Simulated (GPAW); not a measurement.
Consider MoSe2 (R3m).

```cif
data_structure
_symmetry_space_group_name_H-M 'P 1'
_symmetry_Int_Tables_number 1
_cell_length_a 6.7376
_cell_length_b 6.7376
_cell_length_c 6.7376
_cell_angle_alpha 28.281
_cell_angle_beta 28.281
_cell_angle_gamma 28.281
_cell_volume 60.67
loop_
_atom_site_label
_atom_site_type_symbol
_atom_site_fract_x
_atom_site_fract_y
_atom_site_fract_z
_atom_site_occupancy
Mo1 Mo 0.33330 0.33330 0.33330 1
Se2 Se 0.58330 0.58330 0.58330 1
Se3 Se 0.74963 0.74963 0.74963 1
```

Absorber: atom 1, with 6 Se at 2.49 Å (trigonal prismatic, site symmetry 3m). Method: GPAW, LDA, full core hole (charged cell), 9-atom cell with 5.7 Å between holes, 5×5×4 k points, dipole transitions, Gaussian full width 1.78 eV up to 4 eV, rising linearly to 3.5 eV at 25 eV.

Where do the maxima of the Mo L₃ edge fall?

Main maxima up to 30 eV above the zero (height): 1.2 eV (4.79), 9.0 eV (0.70) and 21.0 eV (0.57). At an L edge the dipole rule selects empty d (and weakly s) states on the absorber, and the strong line at the onset measures the empty part of its d band. 

The Mo L₃ spectrum (energy from the lowest empty level; intensity scaled to a mean of 1 over the first 20 eV; polarised curves are means over the symmetry-equivalent atoms):

| E (eV) | isotropic | ε ⊥ c | ε ∥ c |
| --- | --- | --- | --- |
| -2.00 | 0.01 | 0.01 | 0.01 |
| -1.25 | 0.14 | 0.15 | 0.12 |
| -0.50 | 0.96 | 1.03 | 0.80 |
| 0.25 | 2.98 | 3.20 | 2.54 |
| 1.00 | 4.69 | 4.83 | 4.42 |
| 1.75 | 4.24 | 4.04 | 4.66 |
| 2.50 | 2.66 | 2.30 | 3.38 |
| 3.25 | 1.34 | 1.08 | 1.87 |
| 4.00 | 0.51 | 0.42 | 0.70 |
| 4.75 | 0.22 | 0.23 | 0.18 |
| 5.50 | 0.25 | 0.32 | 0.11 |
| 6.25 | 0.36 | 0.44 | 0.20 |
| 7.00 | 0.48 | 0.55 | 0.35 |
| 7.75 | 0.60 | 0.66 | 0.50 |
| 8.50 | 0.68 | 0.72 | 0.60 |
| 9.25 | 0.69 | 0.72 | 0.63 |
| 10.00 | 0.66 | 0.68 | 0.63 |
| 10.75 | 0.62 | 0.62 | 0.62 |
| 11.50 | 0.58 | 0.57 | 0.61 |
| 12.25 | 0.56 | 0.55 | 0.60 |
| 13.00 | 0.55 | 0.54 | 0.56 |
| 13.75 | 0.52 | 0.52 | 0.51 |
| 14.50 | 0.49 | 0.49 | 0.47 |
| 15.25 | 0.47 | 0.48 | 0.45 |
| 16.00 | 0.48 | 0.48 | 0.47 |
| 16.75 | 0.50 | 0.49 | 0.51 |
| 17.50 | 0.51 | 0.50 | 0.54 |
| 18.25 | 0.53 | 0.52 | 0.55 |
| 19.00 | 0.55 | 0.54 | 0.56 |
| 19.75 | 0.56 | 0.56 | 0.56 |
| 20.50 | 0.57 | 0.57 | 0.56 |
| 21.25 | 0.57 | 0.57 | 0.56 |
| 22.00 | 0.56 | 0.56 | 0.56 |
| 22.75 | 0.54 | 0.54 | 0.55 |
| 23.50 | 0.51 | 0.51 | 0.52 |
| 24.25 | 0.48 | 0.48 | 0.49 |
| 25.00 | 0.46 | 0.46 | 0.47 |
| 25.75 | 0.46 | 0.46 | 0.46 |
| 26.50 | 0.47 | 0.47 | 0.47 |
| 27.25 | 0.48 | 0.48 | 0.48 |
| 28.00 | 0.47 | 0.47 | 0.48 |
| 28.75 | 0.47 | 0.47 | 0.47 |
| 29.50 | 0.46 | 0.46 | 0.47 |
| 30.25 | 0.46 | 0.46 | 0.46 |
| 31.00 | 0.46 | 0.46 | 0.46 |
| 31.75 | 0.46 | 0.46 | 0.47 |

Only the L₃ part is meant: spin–orbit coupling of the core level isn't computed and the L₂ copy isn't added. The script folds with a Gaussian, whereas the core hole's own line is a Lorentzian, so the onset is too steep and the first peak too high. The holes are only 5.7 Å apart, so the shape is probably not converged with cell size; no larger cell was run here. The structure is a published determination, not relaxed.

Measured cost of the runs behind these results (GPAW, LDA, MoSe2, cutoff 430 eV), all on 4 MPI ranks of Arm Neoverse V1, shared host:

| run | atoms | k-mesh | spectrum's k-mesh | empty bands | core hole | wall time |
| --- | --- | --- | --- | --- | --- | --- |
| SCF | 3 | 9×9×9 | – | – | – | 1.8 min |
| core-level spectrum | 9 | 4×4×3 | 5×5×4 | 126 | FCH | 3.6 min |

[Banner, clock and machine lines of the logs are left out without a mark of their own.]

[Logs are printed without paths, hosts, clocks, repeated set-up lines and the standing remarks that a program may print on its own settings, such as how far it seeks lower states.]

[Hosts, paths, dates, database ids (printed as entryN), source tags and the programs' standing remarks are cut or masked in the printed files.]

[Lists of maxima count a maximum above −3 eV only where it reaches 4 % of the highest in the window and stands out from its surroundings by 2 % of it (1.5 % where it reaches 55 %); shoulders and weaker maxima are passed over, and of the rest the first, up to two pre-edge ones and the few strongest are named.]
